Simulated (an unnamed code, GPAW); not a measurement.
**Polarisability and absorbance of two-dimensional VS2 (model structure)**

Aim: how much light one layer of VS2 (model structure) absorbs, and at which energies. The structure is a model built here, which may or may not match a known phase. The cell is first relaxed with the unnamed code.

Method: DFT, PBE, plane-wave PAW (GPAW data sets), scalar-relativistic, RPA, optical limit, in GPAW 26.7.0.

**1. Starting point**

The cell holds 3 atoms: 1 V and 2 S. Cell: a = 3.125 Å, b = 3.125 Å, c = 29.513 Å, α = 90.0°, β = 90.0°, γ = 120.0°. All Se replaced by S in a single layer of VSe2. Vacuum lies along c. The height across the vacuum is the one that the program set for its solve, not the one typed.

**2. Relaxation**

The structure was built or cut out here, so it is relaxed before any spectrum is computed.

This step: DFT, PBE, plane-wave PAW, default files, scalar-relativistic, relaxation (unnamed code).

File input.yaml:

```yaml
crystal:
  lattice:
    - [3.1245038186, 0.0, 0.0]
    - [-1.5622519093, 2.7058996812, 0.0]
    - [0.0, 0.0, 19.067]
  atoms:
    - { symbol: V, position: [0.3333333333, 0.6666666667, 0.5], spin: 2.0 }
    - { symbol: S, position: [0.0, 0.0, 0.57490141] }
    - { symbol: S, position: [0.6666666667, 0.3333333333, 0.42509859] }
  periodic: [true, true, false]
magnetization:
  spin_polarized: true
kpoints:
  mp_grid: { grid: [8, 8, 1] }
scf:
  occupations: { method: fermi_dirac, width: 0.05 }
hamiltonian:
  xc: pbe
output:
  forces: true
  stress: true
relax:
  f_tol: 0.02
  max_steps: 50
  cell: {}
```

Started as:

```console
$ dft run input.yaml --threads 1 --pin off --max-ram 4096MiB --backend cpu --events-out ev --progress --plain --runs-dir out
```

Numbers of over 12 decimals in the logs are rounded to 6 here.

What it wrote:

```text
Warning: crystal.periodic: the lattice vector that does not repeat stood 0.000° off the slab's normal, 19.067 Å along it as the deck builds it. The run solves the slab on a vector along the normal, 29.513 Å long, with every atom where it was (on the deck's vector they left 16.21 Å outside them, and the widest stretch free of ions among them is 1.43 Å). A fractional position that the run reports is one of the run's ce [...]
crystal.periodic: the lattice vector that does not repeat stood 0.000° off the slab's normal, 19.067 Å along it as the deck builds it. The run solves the slab on a vector along the normal, 29.513 Å long, with every atom where it was (on the deck's vector they left 16.21 Å outside them, and the widest stretch free of ions among them is 1.43 Å). A fractional position that the run reports is one of the run's cell, which [...]
Engine: dft, aarch64-unknown-linux-gnu
Pseudopotentials: kind: paw
Pseudopotential: V, paw, valence charge 13, recommended cutoff 420 eV (normal), V.paw
Pseudopotential: S, paw, valence charge 6, recommended cutoff 420 eV (normal), S.paw
Functional definition: PBE
  parameter kappa = 0.804
  parameter beta = 0.066725
  exchange = pbe_x(kappa = kappa, mu = beta*pi^2/3)
  correlation = pbe_c(beta = beta)
Crystal: 3 atoms, lattice volume = 249.517 Å³
Basis set: ecut = 420 eV, 4827 PW (Γ), exchange–correlation on 48×48×400 points (8 copies of the dense FFT grid, shifted against one another)
Bands: 18, of which v1, the nominal top of the filled ones, is band 13 counted from 1 (12 counted from 0)
Symmetry: 12 space group operations
Space group: P-3m1 (ITA 164), of the structure as read, at distance tolerance 6.3e-5 Å
Magnetic group: BNS 164.85 (UNI 1315), of the structure as read, at distance tolerance 6.3e-5 Å
k-points: 10 of 64
Non-local potential: V, projectors of the file, l = 0: 3, l = 1: 2, l = 2: 3, l = 3: 1
Non-local potential: S, projectors of the file, l = 0: 2, l = 1: 2, l = 2: 2
PAW form: soft (Blöchl's): semilocal exchange-correlation on the pseudo side does not see the compensation charge
PAW one-centre angular grid: V, 590 points (default); XC on 64 Gauss nodes
PAW one-centre angular grid: S, 110 points (default); XC on 64 Gauss nodes
Initial density: superposition of atomic densities (neutral atoms: chi_scale 0, normalization atom)
Starting moments: Σ|m| = 2 μB on 1 of 3 sites
Initial wavefunctions: pseudopotential atomic-orbital guess
Functional: x = pbe(κ = 0.804, μ = 0.219515), c = pbe(β = 0.066725)
SCF iter   1: F=—  HF=-4719.634222 eV  |F-HF|=—  |Δ(HF+E_count)|=         —  Δρ=2.67e-2 (↑2.67e-2 ↓1.32e-2)  dr2=2.82e0  dr2_m=4.54e-1  M=0.996 μB ∫|m|=1.484 μB  β_m=0.30  ethr=3.10e-3  ⟨swp⟩=17.4  Hψ=3833  notcnv=0
Mixer restart at iter 1: flushing history
preconditioner: auto → none  [insulator: Δε(μ)=0.170 eV  Ē_g=9.307 eV  σ=0.050 eV  W_gap=0.66  n_scr=16 (ndim 8)  ℏωp=9.7 eV  f_vac=0.763  D(μ)=0.70/eV (n_scr^D=6)  ε∞_Penn≈2.1]
SCF iter   2: F=—  HF=-4718.328398 eV  |F-HF|=—  |Δ(HF+E_count)|=    1.31e0  Δρ=1.13e-2 (↑8.46e-3 ↓1.13e-2)  dr2=4.14e-1  dr2_m=1.60e-1  M=0.983 μB ∫|m|=1.540 μB  β_m=0.34  ethr=3.10e-3  ⟨swp⟩=3.6  Hψ=1014  notcnv=0  defer=9
preconditioner: auto → LDOS  [metal: Δε(μ)=0.111 eV  Ē_g=8.714 eV  σ=0.050 eV  W_gap=0.45  n_scr=16 (ndim 8)  ℏωp=9.7 eV  f_vac=0.766  D(μ)=0.77/eV (n_scr^D=6)]
spin=Collinear: LDOS preconditioning applied to the charge; magnetization (m = ρ↑ − ρ↓) channel mixes plain (no charge-response kernel on spin).
SCF iter   3: F=—  HF=-4718.586691 eV  |F-HF|=—  |Δ(HF+E_count)|=   2.58e-1  Δρ=8.38e-3 (↑7.59e-3 ↓8.38e-3)  dr2=6.50e-2  dr2_m=1.22e-1  M=0.889 μB ∫|m|=1.435 μB  β_m=0.55  ethr=1.66e-3  ⟨swp⟩=3.5  Hψ=792  notcnv=0  defer=9
SCF iter   4: F=—  HF=-4719.082803 eV  |F-HF|=—  |Δ(HF+E_count)|=         —  Δρ=1.11e-2 (↑1.11e-2 ↓9.01e-3)  dr2=1.36e-2  dr2_m=2.28e-1  M=0.619 μB ∫|m|=0.831 μB  β_m=0.55  ethr=2.60e-4  ⟨swp⟩=3.9  Hψ=965  notcnv=0  defer=9
SCF iter   5: F=—  HF=-4719.065948 eV  |F-HF|=—  |Δ(HF+E_count)|=   1.69e-2  Δρ=5.05e-3 (↑5.05e-3 ↓3.02e-3)  dr2=1.12e-2  dr2_m=3.62e-2  M=0.612 μB ∫|m|=0.775 μB  β_m=0.67  ethr=5.42e-5  ⟨swp⟩=3.0  Hψ=803  notcnv=0  defer=8
SCF iter   6: F=—  HF=-4719.059667 eV  |F-HF|=—  |Δ(HF+E_count)|=   6.28e-3  Δρ=8.42e-4 (↑6.60e-4 ↓8.42e-4)  dr2=7.27e-4  dr2_m=1.09e-3  M=0.603 μB ∫|m|=0.722 μB  β_m=0.80  ethr=4.48e-5  ⟨swp⟩=3.0  Hψ=814  notcnv=0  defer=8
SCF iter   7: F=—  HF=-4719.061622 eV  |F-HF|=—  |Δ(HF+E_count)|=   1.96e-3  Δρ=2.14e-4 (↑1.82e-4 ↓2.14e-4)  dr2=2.31e-4  dr2_m=6.74e-5  M=0.597 μB ∫|m|=0.694 μB  β_m=0.71  ethr=2.91e-6  ⟨swp⟩=4.0  Hψ=920  notcnv=0  defer=8
SCF iter   8: F=—  HF=-4719.061591 eV  |F-HF|=—  |Δ(HF+E_count)|=   3.16e-5  Δρ=5.49e-5 (↑3.78e-5 ↓5.49e-5)  dr2=1.00e-5  dr2_m=3.39e-6  M=0.596 μB ∫|m|=0.689 μB  β_m=0.86  ethr=9.26e-7  ⟨swp⟩=2.5  Hψ=583  notcnv=0  defer=8
SCF iter   9: F=—  HF=-4719.061607 eV  |F-HF|=—  |Δ(HF+E_count)|=   1.59e-5  Δρ=9.76e-6 (↑9.76e-6 ↓9.14e-6)  dr2=2.05e-6  dr2_m=5.53e-8  M=0.595 μB ∫|m|=0.687 μB  β_m=0.78  ethr=4.01e-8  ⟨swp⟩=3.5  Hψ=855  notcnv=0  defer=8
SCF iter  10: F=—  HF=-4719.061607 eV  |F-HF|=—  |Δ(HF+E_count)|=   2.34e-7  Δρ=5.40e-6 (↑5.40e-6 ↓2.98e-6)  dr2=1.94e-7  dr2_m=2.71e-8  M=0.595 μB ∫|m|=0.687 μB  β_m=0.85  ethr=8.21e-9  ⟨swp⟩=2.7  Hψ=595  notcnv=0  defer=8
SCF iter  11: F=—  HF=-4719.061607 eV  |F-HF|=—  |Δ(HF+E_count)|=   7.13e-8  Δρ=7.70e-7 (↑7.70e-7 ↓7.05e-7)  dr2=2.76e-10  dr2_m=1.19e-9  M=0.595 μB ∫|m|=0.687 μB  β_m=0.92  ethr=7.78e-10  ⟨swp⟩=3.3  Hψ=680  notcnv=0  defer=8
SCF iter  12: F=-4719.061607 eV  HF=-4719.061607 eV  |F-HF|=4.73e-10  |Δ(HF+E_count)|=   2.08e-9  Δρ=2.01e-7 (↑1.58e-7 ↓2.01e-7)  dr2=6.79e-10  dr2_m=1.53e-11  M=0.595 μB ∫|m|=0.687 μB  ethr=1.11e-12  ⟨swp⟩=1.1  Hψ=1462  notcnv=0
SCF 1 converged in 12 iterations: F = -4719.061607 eV  dr2 = 6.79e-10
  greatest PAW one-centre occupation: 1.000 electrons in one spin orbital (limit 2), on the V atom at site 0 (counted from 0), in its partial waves of l = 0
relax step   1: F+E_penalty+E_count = -4719.06160689 eV  Δ(F+E_penalty+E_count) = +0.000e0 eV  max|allowed force component| = 1.029e0 eV/Å  Δτ_max = 0.0000 Å  P = +4.696 N/m  Ω = 249.517 Å³  fix = [c, alpha, beta]  reactions: c +0.000 N/m  (12 SCF iters, dr2 threshold 1.00e-7 eV, accepted)
Crystal: 3 atoms, lattice volume = 253.830 Å³
Basis set: ecut = 420 eV, 4935 PW (Γ), exchange–correlation on 48×48×400 points (8 copies of the dense FFT grid, shifted against one another)
Initial density: handed on by an earlier stage of this run
[...]
SCF iter   4: F=—  HF=-4719.150197 eV  |F-HF|=—  |Δ(HF+E_count)|=   6.57e-4  Δρ=2.92e-4 (↑2.92e-4 ↓8.44e-5)  dr2=2.12e-4  dr2_m=7.21e-5  M=0.614 μB ∫|m|=0.754 μB  β_m=0.53  ethr=6.87e-7  ⟨swp⟩=3.0  Hψ=748  notcnv=0
SCF iter   5: F=—  HF=-4719.150182 eV  |F-HF|=—  |Δ(HF+E_count)|=   1.51e-5  Δρ=5.60e-5 (↑5.60e-5 ↓2.97e-5)  dr2=3.26e-6  dr2_m=3.12e-6  M=0.615 μB ∫|m|=0.757 μB  β_m=0.69  ethr=6.87e-7  ⟨swp⟩=1.4  Hψ=414  notcnv=0
SCF iter   6: F=—  HF=-4719.150183 eV  |F-HF|=—  |Δ(HF+E_count)|=   1.80e-6  Δρ=1.51e-5 (↑1.51e-5 ↓7.70e-6)  dr2=2.00e-6  dr2_m=1.70e-7  M=0.615 μB ∫|m|=0.758 μB  β_m=0.76  ethr=1.30e-8  ⟨swp⟩=3.0  Hψ=762  notcnv=0
SCF iter   7: F=—  HF=-4719.150184 eV  |F-HF|=—  |Δ(HF+E_count)|=   8.17e-7  Δρ=1.10e-5 (↑1.10e-5 ↓3.92e-6)  dr2=7.20e-7  dr2_m=4.71e-8  M=0.615 μB ∫|m|=0.759 μB  β_m=0.78  ethr=8.01e-9  ⟨swp⟩=2.8  Hψ=628  notcnv=0
SCF iter   8: F=—  HF=-4719.150184 eV  |F-HF|=—  |Δ(HF+E_count)|=   1.52e-7  Δρ=3.29e-6 (↑3.29e-6 ↓1.65e-6)  dr2=9.41e-8  dr2_m=2.87e-9  M=0.615 μB ∫|m|=0.759 μB  β_m=0.81  ethr=2.88e-9  ⟨swp⟩=3.0  Hψ=652  notcnv=0
SCF iter   9: F=-4719.150184 eV  HF=-4719.150184 eV  |F-HF|=3.32e-8  |Δ(HF+E_count)|=   2.70e-8  Δρ=1.54e-6 (↑1.54e-6 ↓1.19e-6)  dr2=3.59e-8  dr2_m=1.91e-10  M=0.615 μB ∫|m|=0.759 μB  ethr=3.76e-10  ⟨swp⟩=3.3  Hψ=1486  notcnv=0
SCF 3 converged in 9 iterations: F = -4719.150184 eV  dr2 = 3.59e-8
relax step   3: F+E_penalty+E_count = -4719.15018430 eV  Δ(F+E_penalty+E_count) = -9.719e-3 eV  max|allowed force component| = 1.643e-2 eV/Å  Δτ_max = 0.0020 Å  P = +0.203 N/m  Ω = 259.075 Å³  energy of the carried Pulay correction = -3.685e-4 eV  fix = [c, alpha, beta]  reactions: c +0.000 N/m  (9 SCF iters, dr2 threshold 3.00e-7 eV, accepted)
[...]
relax step   4: F+E_penalty+E_count = -4719.15031823 eV  Δ(F+E_penalty+E_count) = -1.339e-4 eV  max|allowed force component| = 6.074e-4 eV/Å  Δτ_max = 0.0007 Å  P = +0.009 N/m  Ω = 259.854 Å³  energy of the carried Pulay correction = -3.979e-4 eV  fix = [c, alpha, beta]  reactions: c +0.000 N/m  (8 SCF iters, dr2 threshold 6.26e-8 eV, accepted)
Initial wavefunctions: pseudopotential atomic-orbital guess (no wavefunctions were taken with the density)
iter 1 solved again at ethr=2.56e-7 eV; its pass at ethr=3.10e-3 eV (dr2=6.40e-5 eV) is discarded
SCF iter   1: F=—  HF=-4719.150396 eV  |F-HF|=—  |Δ(HF+E_count)|=         —  Δρ=2.58e-5 (↑2.58e-5 ↓2.30e-5)  dr2=2.95e-7  dr2_m=1.36e-8  M=0.616 μB ∫|m|=0.763 μB  β_m=0.65  ethr=2.56e-7  ⟨swp⟩=5.3  Hψ=4796  notcnv=0
preconditioner: auto → none  [insulator: Δε(μ)=0.252 eV  Ē_g=8.025 eV  σ=0.050 eV  W_gap=0.80  n_scr=16 (ndim 8)  ℏωp=9.5 eV  f_vac=0.769  D(μ)=0.49/eV (n_scr^D=4)  ε∞_Penn≈2.4]
SCF iter   2: F=—  HF=-4719.150615 eV  |F-HF|=—  |Δ(HF+E_count)|=   2.19e-4  Δρ=9.42e-6 (↑9.42e-6 ↓8.32e-6)  dr2=1.70e-7  dr2_m=2.12e-9  M=0.616 μB ∫|m|=0.763 μB  β_m=0.45  ethr=1.18e-9  ⟨swp⟩=3.9  Hψ=972  notcnv=0
SCF iter   3: F=—  HF=-4719.150641 eV  |F-HF|=—  |Δ(HF+E_count)|=   2.61e-5  Δρ=7.03e-6 (↑7.03e-6 ↓6.28e-6)  dr2=2.30e-8  dr2_m=1.15e-9  M=0.616 μB ∫|m|=0.763 μB  β_m=0.47  ethr=6.80e-10  ⟨swp⟩=3.4  Hψ=765  notcnv=0
SCF iter   4: F=—  HF=-4719.150683 eV  |F-HF|=—  |Δ(HF+E_count)|=   4.21e-5  Δρ=2.89e-6 (↑2.89e-6 ↓2.58e-6)  dr2=2.83e-9  dr2_m=2.15e-10  M=0.616 μB ∫|m|=0.763 μB  β_m=0.57  ethr=9.19e-11  ⟨swp⟩=3.4  Hψ=652  notcnv=0
SCF iter   5: F=—  HF=-4719.150696 eV  |F-HF|=—  |Δ(HF+E_count)|=   1.35e-5  Δρ=9.05e-7 (↑9.05e-7 ↓8.28e-7)  dr2=1.11e-9  dr2_m=2.59e-11  M=0.616 μB ∫|m|=0.763 μB  β_m=0.64  ethr=1.13e-11  ⟨swp⟩=3.4  Hψ=781  notcnv=0
SCF iter   6: F=—  HF=-4719.150710 eV  |F-HF|=—  |Δ(HF+E_count)|=   1.39e-5  Δρ=1.74e-7 (↑1.60e-7 ↓1.74e-7)  dr2=2.77e-10  dr2_m=3.15e-12  M=0.616 μB ∫|m|=0.763 μB  β_m=0.69  ethr=4.46e-12  ⟨swp⟩=3.9  Hψ=862  notcnv=0
SCF iter   7: F=—  HF=-4719.150710 eV  |F-HF|=—  |Δ(HF+E_count)|=   2.21e-7  Δρ=5.05e-8 (↑2.46e-8 ↓5.05e-8)  dr2=1.58e-11  dr2_m=5.82e-13  M=0.616 μB ∫|m|=0.763 μB  β_m=0.84  ethr=1.11e-12  ⟨swp⟩=3.6  Hψ=847  notcnv=0
SCF iter   8: F=—  HF=-4719.150710 eV  |F-HF|=—  |Δ(HF+E_count)|=   3.75e-9  Δρ=2.18e-8 (↑1.02e-8 ↓2.18e-8)  dr2=5.67e-12  dr2_m=1.02e-13  M=0.616 μB ∫|m|=0.763 μB  β_m=0.92  ethr=1.00e-12  ⟨swp⟩=2.0  Hψ=431  notcnv=0
SCF iter   9: F=—  HF=-4719.150710 eV  |F-HF|=—  |Δ(HF+E_count)|=  1.99e-10  Δρ=3.96e-8 (↑3.96e-8 ↓3.20e-8)  dr2=2.44e-11  dr2_m=3.78e-14  M=0.616 μB ∫|m|=0.763 μB  β_m=0.96  ethr=1.00e-12  ⟨swp⟩=2.0  Hψ=452  notcnv=0
SCF iter  10: F=-4719.150710 eV  HF=-4719.150710 eV  |F-HF|=1.73e-11  |Δ(HF+E_count)|=  1.82e-11  Δρ=1.84e-8 (↑1.73e-8 ↓1.84e-8)  dr2=5.83e-12  dr2_m=2.95e-15  M=0.616 μB ∫|m|=0.763 μB  ethr=1.00e-12  ⟨swp⟩=6.5  Hψ=1796  notcnv=0
SCF 5 converged in 10 iterations: F = -4719.150710 eV  dr2 = 5.83e-12
relax step   5: F+E_penalty+E_count = -4719.15071030 eV  Δ(F+E_penalty+E_count) = -3.921e-4 eV  max|allowed force component| = 3.696e-4 eV/Å  Δτ_max = 0.0000 Å  P = +0.011 N/m  Ω = 259.854 Å³  fix = [c, alpha, beta]  reactions: c +0.000 N/m  stress off target by 1.14e-2 N/m on what of the cell is left free  SCF on the basis re-selected at this cell (its energy is not comparable with the rows above)  (10 SCF iters)
basis re-selected at this cell: Δ(F+E_penalty+E_count) = -3.921e-4 eV, ΔP = +0.003 N/m vs the last step (what re-selecting the basis moved, of the pressure what is left beyond the Pulay correction that the steps carried, after the strain that the cell walked since its last selection, with what the two solves' SCF thresholds leave and, on support functions, any second-order correction that the steps lacked; it is no m [...]
SCF converged after 10 iterations
Magnetization: 0.6157 μB (12.8079 up, 12.1921 down)
Absolute magnetization: 0.7624 μB (∫|ρ↑−ρ↓|, with the PAW one-centre terms)
Spin contamination: 0.0159 ħ² per cell (⟨S²⟩ above its minimum at these occupations)
Per-site moments (μB) at R_I (Å): [(0.539080, 0.971362), (-0.019975, 0.971362), (-0.019975, 0.971362)]
Free energy (F): -4719.150710 eV
Harris-Foulkes:  -4719.150710 eV  (|F-HF|=1.73e-11)
Internal energy: -4719.145510 eV  (E = F + TS)
E sigma→0 (E₀):  -4719.148110 eV
Entropy (-TS):   -0.005201 eV (-1.734 meV/atom)
Fermi energy:    -5.489776 eV
--- Per-component energies (eV) ---
  E_band       = -589.868961
  E_kinetic    = 549.128403
  E_local      = -40459.373447  (includes V_loc(G=0)·N_el)
  E_nonlocal   = 10.030438
  E_hartree    = 19928.292944
  E_xc         = -324.685162
  E_vxc        = -340.254608  (∫ρ·V_xc dr)
  E_paw        = -2312.314874  (= ΣΔE_a)
  E_vpaw       = -205.985671  (= ΣTr[D̂ρ^β])
  E_aug_tail   = 0.000264  (compensation charges beyond the density's cutoff)
  E_ewald      = 17889.775924
  E_smearing   = -0.005201  (= −TS)
  E_closure    = 0.000000  (closes the sum)
  Σ components = -4719.150710   (vs F -4719.150710, Δ=0.00e0)
--- Forces (eV/Å), atoms counted from 1 ---
  atom   1  V      0.00000000     0.00000000     0.00000000
  atom   2  S      0.00000000     0.00000000     0.00036964
  atom   3  S      0.00000000    -0.00000000    -0.00036964
  max |Σ_I F_I| component: 5.42e-20 eV/Å
--- 2D stress c σ (N/m, compression-positive) ---
        0.011372       0.000000       0.000000
        0.000000       0.011372       0.000000
        0.000000       0.000000       0.000000
  P = ½ c Tr σ = 0.0114 N/m
--- Relaxed structure (4 steps of the walk, 4 accepted, 1 SCFs on fresh bases) ---
  F+E_penalty+E_count = -4719.15071030 eV   max|allowed force component| = 3.696e-4 eV/Å   (the final SCF, on the basis selected at the relaxed cell)
  cell:  # Å, volume = 259.8538 Å³
    - [3.188568, 0.0, 0.0]
    - [-1.594284, 2.761381, 0.0]
    - [0.0, 0.0, 29.51258073788]
  atoms:
    - { symbol: V, position: [0.333333, 0.666667, 0.323032] }
    - { symbol: S, position: [0, 0, 0.372787] }
    - { symbol: S, position: [0.666667, 0.333333, 0.273277] }
```

The job ended after 35 s (1 thread of Arm Neoverse V1, shared host; peak memory 0.52 GiB).

With the open boundary the program solves in a cell lengthened to 29.5 Å along the normal; volumes below are of that cell.

Relaxation path:

```
step  energy less that of the first step (eV)  largest force component (eV/Å)  volume (Å³)
   1                                   0.0000                          1.0293       249.52
   2                                  -0.0789                          0.1636       253.83
   3                                  -0.0886                          0.0164       259.08
   4                                  -0.0887                          0.0006       259.85
  5*                                  -0.0891                          0.0004       259.85
```

Relaxation steps marked * repeat the geometry before them on a plane-wave basis chosen anew for their cell, so energy and pressure can jump there.

The run keeps the 12 symmetry operations that it works with, so distortions that break them were not tested.

```
cell as run  before  after  change
      a (Å)   3.125  3.189  +2.1 %
      b (Å)   3.125  3.189  +2.1 %
```

The atoms that moved most (Å, along periodic axes as changes of fractional coordinates times the final cell, across vacuum about the mean position):

```
atom     dx     dy      dz  length
  S2  0.000  0.000   0.040   0.040
  S3  0.000  0.000  -0.040   0.040
```

The relaxed structure:

```xyz
3
Lattice="3.1886 0.0000 0.0000 -1.5943 2.7614 0.0000 0.0000 0.0000 29.5126" Properties=species:S:1:pos:R:3
V     0.0000    1.8409    9.5335
S     0.0000    0.0000   11.0019
S     1.5943    0.9205    8.0651
```

The relaxation ends with a largest force component of 3.7e-4 eV/Å.

(Part 1 of 3 ends here.)

[Machine, clock and banner lines and Python warnings are left out of the logs.]

[Logs are printed without paths, hosts, clocks, repeated set-up lines and the standing remarks that a program may print on its own settings, such as how far it seeks lower states.]

[Hosts, paths, dates, database ids (printed as entryN), source tags and the programs' standing remarks are cut or masked in the printed files.]
